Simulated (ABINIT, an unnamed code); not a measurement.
## CaO2 (I4/mmm): bands and cutoff in G0W0 with ABINIT

Aim: raise bands and screening cutoff together for CaO2 (I4/mmm) and follow gap and time.

Main program and level: ABINIT 10.8.3; PBEsol and many-body steps on it, plane waves.

## Step 1: The starting structure

Symmetry: I4/mmm, No. 139, tetragonal system. Conventional cell: a = 3.280 Å, b = 3.280 Å, c = 6.715 Å, α = 90.00°, β = 90.00°, γ = 90.00°. Nearest to Ca lie 10 O at 2.44 to 2.61 Å. Nearest to O lie 1 O at 1.50 Å and 5 Ca at 2.44 to 2.61 Å. Farther neighbours and most contacts between anions are not listed.

Coordinates:

```cif
data_structure
_symmetry_space_group_name_H-M 'P 1'
_symmetry_Int_Tables_number 1
_cell_length_a 4.0808
_cell_length_b 4.0808
_cell_length_c 4.0808
_cell_angle_alpha 132.605
_cell_angle_beta 132.605
_cell_angle_gamma 69.275
_cell_volume 36.13
loop_
_atom_site_label
_atom_site_type_symbol
_atom_site_fract_x
_atom_site_fract_y
_atom_site_fract_z
_atom_site_occupancy
Ca1 Ca 0.50000 0.50000 0.00000 1
O2 O 0.88795 0.88795 0.00000 1
O3 O 0.11205 0.11205 0.00000 1
```

The cell and positions are those that the Materials Project relaxed with its own functionals (PBE, PBE+U or r2SCAN), kept fixed.

## Step 2: Empty states on the mesh, 4×4×4 mesh, 77 bands

This step: ABINIT 10.8.3; DFT, PBEsol, plane waves, norm-conserving pseudopotentials.

The sums over transitions need many empty states on a uniform mesh; this step solves for them.

Input file run.abi:

```
acell 3*1.0 Angstrom
rprim 
  -1.640122151100 1.640122151100 3.357568460000
  1.640122151100 -1.640122151100 3.357568460000
  1.640122151100 1.640122151100 -3.357568460000
ntypat 2
znucl 20 8
natom 3
typat 1 2 2
xred 
  0.500000000000 0.500000000000 0.000000000000
  0.887950980000 0.887950980000 0.000000000000
  0.112049020000 0.112049020000 0.000000000000
pp_dirpath "pseudos"
pseudos "Ca.upf, O.upf"
ecut 36
ngkpt 4 4 4
nshiftk 1
shiftk 0 0 0
kptopt 1
chksymbreak 0
irdden 1
istwfk *1
nband 77
prtvol 0
optdriver 6
gwr_task "HDIAGO"
paral_kgb 0
occopt 1
indata_prefix "in"
outdata_prefix "out"
tmpdata_prefix "tmp"
```

Started as:

```
OMP_NUM_THREADS=1 mpirun -n 4 abinit run.abi > log
```

The log of the run:

```text
.Version 10.8.3 of ABINIT. v10.8.2 released Aug 2026.

 Symmetries : space group I4/m m m (#139); Bravais tI (body-center tetrag.)
[... echo of the input left out ...]
== DATASET  1 ==================================================================
-   mpi_nproc: 4, omp_nthreads: 1 (-1 if OMP is not activated)

--- !DatasetInfo
iteration_state: {dtset: 1, }
dimensions: {natom: 3, nkpt: 13, mband: 77, nsppol: 1, nspinor: 1, nspden: 1, mpw: 2540, }
cutoff_energies: {ecut:  36.0, pawecutdg:  -1.0, }
[...]
Indirect band gap semiconductor
 Fundamental gap:     2.935 (eV)
   VBM:     5.158 (eV) at k: [ 5.0000E-01,  5.0000E-01,  5.0000E-01]
   CBM:     8.093 (eV) at k: [-2.5000E-01, -2.5000E-01,  2.5000E-01]
 Direct gap:         2.936 (eV) at k: [ 5.0000E-01,  5.0000E-01,  5.0000E-01]

== END DATASET(S) ==============================================================
================================================================================

 -outvars: echo values of variables after computation  --------
           etotal      0.0000000000E+00
            nband          77
             nkpt          13
          spgroup         139
 [... the other variables as echoed above ...]

 Calculation completed.
```

The job ended after 46 s (4 MPI ranks of Arm Neoverse V2, shared host; peak memory 1.6 GiB).

Numbers from this step:

```yaml
gap: 2.935 eV
k_of_the_valence_top: 0.5, 0.5, 0.5
k_of_the_conduction_bottom: -0.25, -0.25, 0.25
least_direct_gap: 2.936 eV
k_points_computed: 13
lowest_point_of_the_top_converged_band_above_the_valence_top: 66.9333 eV
```

On this mesh the gap is 2.935 eV.

The density comes from a self-consistent run that is not shown.

## Step 3: Screening, 4×4×4 mesh, 19 bands, screening to 62.6 eV

The RPA dielectric matrix is built and inverted for each q.

This step: RPA screening on PBEsol, plane waves, norm-conserving pseudopotentials.

Changes to run.abi since step 2:

```diff
@@ -21,10 +21,11 @@
 chksymbreak 0
-irdden 1
 istwfk *1
-nband 77
-prtvol 0
-optdriver 6
-gwr_task "HDIAGO"
-paral_kgb 0
 occopt 1
+irdwfk 1
+optdriver 3
+nband 19
+ecuteps 2.3
+inclvkb 2
+awtr 1
+symchi 1
 indata_prefix "in"
```

The log of the run:

```text
.Version 10.8.3 of ABINIT. v10.8.2 released Aug 2026.

 Symmetries : space group I4/m m m (#139); Bravais tI (body-center tetrag.)
[... echo of the input left out ...]
== DATASET  1 ==================================================================
-   mpi_nproc: 4, omp_nthreads: 1 (-1 if OMP is not activated)

--- !DatasetInfo
iteration_state: {dtset: 1, }
dimensions: {natom: 3, nkpt: 13, mband: 19, nsppol: 1, nspinor: 1, nspden: 1, mpw: 2540, }
cutoff_energies: {ecut:  36.0, pawecutdg:  -1.0, }
electrons: {nelect:   2.20000000E+01, charge:   0.00000000E+00, occopt:   1.00000000E+00, tsmear:   1.00000000E-02, }

 SCREENING: Calculation of the susceptibility and dielectric matrices

 Based on a program developped by R.W. Godby, V. Olevano, G. Onida, and L. Reining.
 Incorporated in ABINIT by V. Olevano, G.-M. Rignanese, and M. Torrent.
.Using double precision arithmetic ; gwpc =  8

[... cell and pseudopotentials left out ...]
--------------------------------------------------------------------------------

 ==== K-mesh for the wavefunctions ====
 Number of points in the irreducible wedge :    13
[... list of points left out ...]
 Together with 16 symmetry operations and time-reversal symmetry
 yields    64 points in the full Brillouin Zone.

 ==== Q-mesh for the screening function ====
 Number of points in the irreducible wedge :    13
[... list of points left out ...]
 Together with 16 symmetry operations and time-reversal symmetry
 yields    64 points in the full Brillouin Zone.

 setmesh: FFT mesh size selected  =    45x   45x   45
          total number of points  =        91125

 vcoul_init : cutoff-mode = AUXILIARY_FUNCTION
 q-points for optical limit:   1
     1)      0.000010    0.000020    0.000030

- screening: taking advantage of time-reversal symmetry
- Maximum band index for partially occupied states nbvw = 11
- Remaining bands to be divided among processors   nbcw = 8
- Number of bands treated by each node ~2

 Number of electrons calculated from density =   22.0000; Expected =   22.0000
 average of density, n =  0.090238
 r_s =    1.3831
 omega_plasma =   28.9768 [eV]

 calculating chi0 at frequencies [eV] :
  1    0.000000E+00    0.000000E+00
  2    0.000000E+00    2.897677E+01

--------------------------------------------------------------------------------
  q-point number  1        q = ( 0.000000, 0.000000, 0.000000) [r.l.u.]
--------------------------------------------------------------------------------
[... chi0 elements left out ...]
 For q-point:  0.000010 0.000020 0.000030
  dielectric constant =   3.1621
  dielectric constant without local fields =   3.2729

  Average fulfillment of the sum rule on Im[epsilon] for q-point    1 :     15.91  [%]
[... wings left out ...]
  q-point number  2        q = ( 0.250000, 0.000000, 0.000000) [r.l.u.]
--------------------------------------------------------------------------------
[... chi0 elements left out ...]
  Average fulfillment of the sum rule on Im[epsilon] for q-point    2 :     32.81  [%]

 [... 11 further q-points ...]
```

Elapsed: 13 s, on 4 MPI ranks; peak memory 1.4 GiB.

This step gave:

```yaml
eps_infinity_with_local_fields_on_this_mesh_along_the_program_s_q_direction: 3.162
the_same_without_local_fields: 3.273
plasma_frequency: 28.98 eV
plane_waves_in_the_screening_matrix: 37
```

Local fields lower ε∞ by 3 %. On a Γ-centred mesh this coarse the value itself is usually too large, while a short band sum pulls it down.

## Step 4: 19 bands, 62.6 eV

The self-energy is evaluated for the states that the input lists, and the levels follow from it, in one-shot runs by the linearised quasiparticle equation.

This step: G0W0 on PBEsol, plane waves, norm-conserving pseudopotentials.

Changes to run.abi since step 3:

```diff
@@ -24,8 +24,19 @@
 irdwfk 1
-optdriver 3
+optdriver 4
 nband 19
+gwcalctyp 0
+ecutsigx 36
+symsigma 1
+nkptgw 3
+kptgw 
+  0.5000000000 0.5000000000 0.5000000000
+  -0.2500000000 -0.2500000000 0.2500000000
+  0.0000000000 0.0000000000 0.0000000000
+bdgw 
+  10 13
+  10 13
+  10 13
 ecuteps 2.3
-inclvkb 2
-awtr 1
-symchi 1
+irdscr 1
+ppmodel 1
 indata_prefix "in"
```

The log of the run:

```text
.Version 10.8.3 of ABINIT. v10.8.2 released Aug 2026.

 Symmetries : space group I4/m m m (#139); Bravais tI (body-center tetrag.)
[... echo of the input left out ...]
== DATASET  1 ==================================================================
-   mpi_nproc: 4, omp_nthreads: 1 (-1 if OMP is not activated)

--- !DatasetInfo
iteration_state: {dtset: 1, }
dimensions: {natom: 3, nkpt: 13, mband: 19, nsppol: 1, nspinor: 1, nspden: 1, mpw: 2540, }
cutoff_energies: {ecut:  36.0, pawecutdg:  -1.0, }
electrons: {nelect:   2.20000000E+01, charge:   0.00000000E+00, occopt:   1.00000000E+00, tsmear:   1.00000000E-02, }

 SIGMA: Calculation of the GW corrections

 Based on a program developped by R.W. Godby, V. Olevano, G. Onida, and L. Reining.
 Incorporated in ABINIT by V. Olevano, G.-M. Rignanese, and M. Torrent.
.Using double precision arithmetic ; gwpc =  8

[... cell and pseudopotentials left out ...]
--------------------------------------------------------------------------------

 ==== K-mesh for the wavefunctions ====
 Number of points in the irreducible wedge :    13
[... list of points left out ...]
 Together with 16 symmetry operations and time-reversal symmetry
 yields    64 points in the full Brillouin Zone.

 ==== Q-mesh for screening function ====
 Number of points in the irreducible wedge :    13
[... list of points left out ...]
 Together with 16 symmetry operations and time-reversal symmetry
 yields    64 points in the full Brillouin Zone.

 vcoul_init : cutoff-mode = AUXILIARY_FUNCTION
 q-points for optical limit:   1
     1)      0.000010    0.000020    0.000030
 setmesh: FFT mesh size selected  =   120x  120x  120
          total number of points  =      1728000

 Number of electrons calculated from density =   22.0000; Expected =   22.0000
 average of density, n =  0.090238
 r_s =    1.3831
 omega_plasma =   28.9768 [eV]

 === KS Band Gaps ===
  >>>> For spin  1
   Minimum direct gap =   2.9358 [eV], located at k-point      :   0.5000  0.5000  0.5000
   Fundamental gap    =   2.9348 [eV], Top of valence bands at :   0.5000  0.5000  0.5000
                                       Bottom of conduction at :  -0.2500 -0.2500  0.2500
 SIGMA fundamental parameters:
 PLASMON POLE MODEL  1
 number of plane-waves for SigmaX                 2525
 number of plane-waves for SigmaC and W             37
 number of plane-waves for wavefunctions          2525
 number of bands                                    19
 number of independent spin polarizations            1
 number of spinorial components                      1
 number of k-points in IBZ                          13
 number of q-points in IBZ                          13
 number of symmetry operations                      16
 number of k-points in BZ                           64
 number of q-points in BZ                           64
 number of frequencies for dSigma/dE                 9
 frequency step for dSigma/dE [eV]                0.25
 number of omega for Sigma on real axis              0
 max omega for Sigma on real axis  [eV]           0.00
 zcut for avoiding poles [eV]                     0.10

 EPSILON^-1 parameters (SCR file):
 dimension of the eps^-1 matrix on file             37
 dimension of the eps^-1 matrix used                37
 number of plane-waves for wavefunctions          2525
 number of bands                                    19
 number of q-points in IBZ                          13
 number of frequencies                               2
 number of real frequencies                          1
 number of imag frequencies                          1

 matrix elements of self-energy operator (all in [eV])

 Perturbative Calculation

--- !SelfEnergy_ee
iteration_state: {dtset: 1, }
kpoint     : [   0.500,    0.500,    0.500, ]
spin       : 1
KS_gap     :    2.936
QP_gap     :    6.304
Delta_QP_KS:    3.368
data: !SigmaeeData |
     Band     E0 <VxcDFT>   SigX SigC(E0)      Z dSigC/dE  Sig(E)    E-E0       E
       10   5.158 -20.226 -25.887   4.855   0.794  -0.259 -20.866  -0.640   4.518
       11   5.158 -20.226 -25.887   4.855   0.794  -0.259 -20.866  -0.640   4.518
       12   8.094 -17.996 -11.681  -2.949   0.810  -0.234 -15.268   2.728  10.822
       13   8.174 -12.356  -6.121  -2.800   0.862  -0.161  -9.396   2.959  11.134

--- !SelfEnergy_ee
iteration_state: {dtset: 1, }
kpoint     : [  -0.250,   -0.250,    0.250, ]
spin       : 1
KS_gap     :    3.467
QP_gap     :    6.968
Delta_QP_KS:    3.501
data: !SigmaeeData |
     Band     E0 <VxcDFT>   SigX SigC(E0)      Z dSigC/dE  Sig(E)    E-E0       E
       10   4.626 -19.468 -25.190   4.835   0.793  -0.261 -20.171  -0.704   3.922
       11   4.626 -19.468 -25.190   4.835   0.793  -0.261 -20.171  -0.704   3.922
[...]
--- !SelfEnergy_ee
iteration_state: {dtset: 1, }
kpoint     : [   0.000,    0.000,    0.000, ]
spin       : 1
KS_gap     :    4.770
QP_gap     :    8.783
Delta_QP_KS:    4.013
data: !SigmaeeData |
     Band     E0 <VxcDFT>   SigX SigC(E0)      Z dSigC/dE  Sig(E)    E-E0       E
[...]
11   4.019 -18.590 -24.397   4.819   0.790  -0.265 -19.370  -0.780   3.238
       12   8.788 -13.094  -6.455  -2.873   0.858  -0.165  -9.861   3.233  12.021
       13   9.572 -20.399 -12.835  -3.453   0.781  -0.280 -17.187   3.212  12.784

== END DATASET(S) ==============================================================
================================================================================

 -outvars: echo values of variables after computation  --------
           etotal      0.0000000000E+00
            nband          19
             nkpt          13
          spgroup         139
 [... the other variables as echoed above ...]

 Calculation completed.
```

Elapsed: 27 s, on 4 MPI ranks; peak memory 7.7 GiB; 1.8 min of CPU time.

This step gave:

```yaml
g0w0_gap_on_the_points_computed: 6.304 eV
starting_gap_on_the_mesh: 2.935 eV
k_of_the_valence_top: 0.5, 0.5, 0.5
k_of_the_conduction_bottom: 0.5, 0.5, 0.5
z_at_the_valence_top: 0.794
z_at_the_conduction_bottom: 0.81
least_direct_g0w0_gap_on_the_computed_points: 6.304 eV
```

The gap on the mesh goes from 2.93 eV to 6.30 eV, a correction of +3.37 eV.

## Step 5: Screening, 4×4×4 mesh, 34 bands, screening to 114.3 eV

This step: RPA screening on PBEsol, plane waves, norm-conserving pseudopotentials.

Changes to run.abi since step 4:

```diff
@@ -24,19 +24,8 @@
 irdwfk 1
-optdriver 4
-nband 19
-gwcalctyp 0
-ecutsigx 36
-symsigma 1
-nkptgw 3
-kptgw 
-  0.5000000000 0.5000000000 0.5000000000
-  -0.2500000000 -0.2500000000 0.2500000000
-  0.0000000000 0.0000000000 0.0000000000
-bdgw 
-  10 13
-  10 13
-  10 13
-ecuteps 2.3
-irdscr 1
-ppmodel 1
+optdriver 3
+nband 34
+ecuteps 4.2
+inclvkb 2
+awtr 1
+symchi 1
 indata_prefix "in"
```

The log of the run:

```text
.Version 10.8.3 of ABINIT. v10.8.2 released Aug 2026.

 Symmetries : space group I4/m m m (#139); Bravais tI (body-center tetrag.)
[... echo of the input left out ...]
== DATASET  1 ==================================================================
-   mpi_nproc: 4, omp_nthreads: 1 (-1 if OMP is not activated)

--- !DatasetInfo
iteration_state: {dtset: 1, }
dimensions: {natom: 3, nkpt: 13, mband: 34, nsppol: 1, nspinor: 1, nspden: 1, mpw: 2540, }
cutoff_energies: {ecut:  36.0, pawecutdg:  -1.0, }
electrons: {nelect:   2.20000000E+01, charge:   0.00000000E+00, occopt:   1.00000000E+00, tsmear:   1.00000000E-02, }

 SCREENING: Calculation of the susceptibility and dielectric matrices

 Based on a program developped by R.W. Godby, V. Olevano, G. Onida, and L. Reining.
 Incorporated in ABINIT by V. Olevano, G.-M. Rignanese, and M. Torrent.
.Using double precision arithmetic ; gwpc =  8

[... cell and pseudopotentials left out ...]
--------------------------------------------------------------------------------

 ==== K-mesh for the wavefunctions ====
 Number of points in the irreducible wedge :    13
[... list of points left out ...]
 Together with 16 symmetry operations and time-reversal symmetry
 yields    64 points in the full Brillouin Zone.

 ==== Q-mesh for the screening function ====
 Number of points in the irreducible wedge :    13
[... list of points left out ...]
 Together with 16 symmetry operations and time-reversal symmetry
 yields    64 points in the full Brillouin Zone.

 setmesh: FFT mesh size selected  =    72x   72x   72
          total number of points  =       373248

 vcoul_init : cutoff-mode = AUXILIARY_FUNCTION
 q-points for optical limit:   1
     1)      0.000010    0.000020    0.000030

- screening: taking advantage of time-reversal symmetry
- Maximum band index for partially occupied states nbvw = 11
- Remaining bands to be divided among processors   nbcw = 23
- Number of bands treated by each node ~5

 Number of electrons calculated from density =   22.0000; Expected =   22.0000
 average of density, n =  0.090238
 r_s =    1.3831
 omega_plasma =   28.9768 [eV]

 calculating chi0 at frequencies [eV] :
  1    0.000000E+00    0.000000E+00
  2    0.000000E+00    2.897677E+01

--------------------------------------------------------------------------------
  q-point number  1        q = ( 0.000000, 0.000000, 0.000000) [r.l.u.]
--------------------------------------------------------------------------------
[... chi0 elements left out ...]
 For q-point:  0.000010 0.000020 0.000030
  dielectric constant =   3.3254
  dielectric constant without local fields =   3.5928

  Average fulfillment of the sum rule on Im[epsilon] for q-point    1 :     32.21  [%]
[... wings left out ...]
  q-point number  2        q = ( 0.250000, 0.000000, 0.000000) [r.l.u.]
--------------------------------------------------------------------------------
[... chi0 elements left out ...]
  Average fulfillment of the sum rule on Im[epsilon] for q-point    2 :     52.86  [%]

 [... 11 further q-points ...]
```

Run time: 2.1 min. Hardware: 4 MPI ranks; peak memory 5.7 GiB.

This step gave:

```
ε∞ with local fields, on this mesh, along the program's q direction : 3.325
the same without local fields                                       : 3.593
plasma frequency                                                    : 28.98 eV
plane waves in the screening matrix                                 : 105
```

(Continued in part 2 of 2.)

[Paths, hosts, dates, memory and timing lines, banners, echoed tables and standing remarks are left out of the program output.]

[Logs are printed without paths, hosts, clocks, repeated set-up lines and the standing remarks that a program may print on its own settings, such as how far it seeks lower states.]

[Runs of the session that timed out or met a known fault of the program may be left out.]

[Hosts, paths, dates, database ids (printed as entryN), source tags and the programs' standing remarks are cut or masked in the printed files.]

[G0W0 gaps are taken among the corrected bands and points alone; a level outside them can change the order at an edge.]

[Where the unnamed code stands beside ABINIT at settings called matched, ABINIT's density can come from a denser mesh and the files from another edition; pairs whose starting gaps differed by over 0.03 eV were left out, so agreement reads better than it is.]
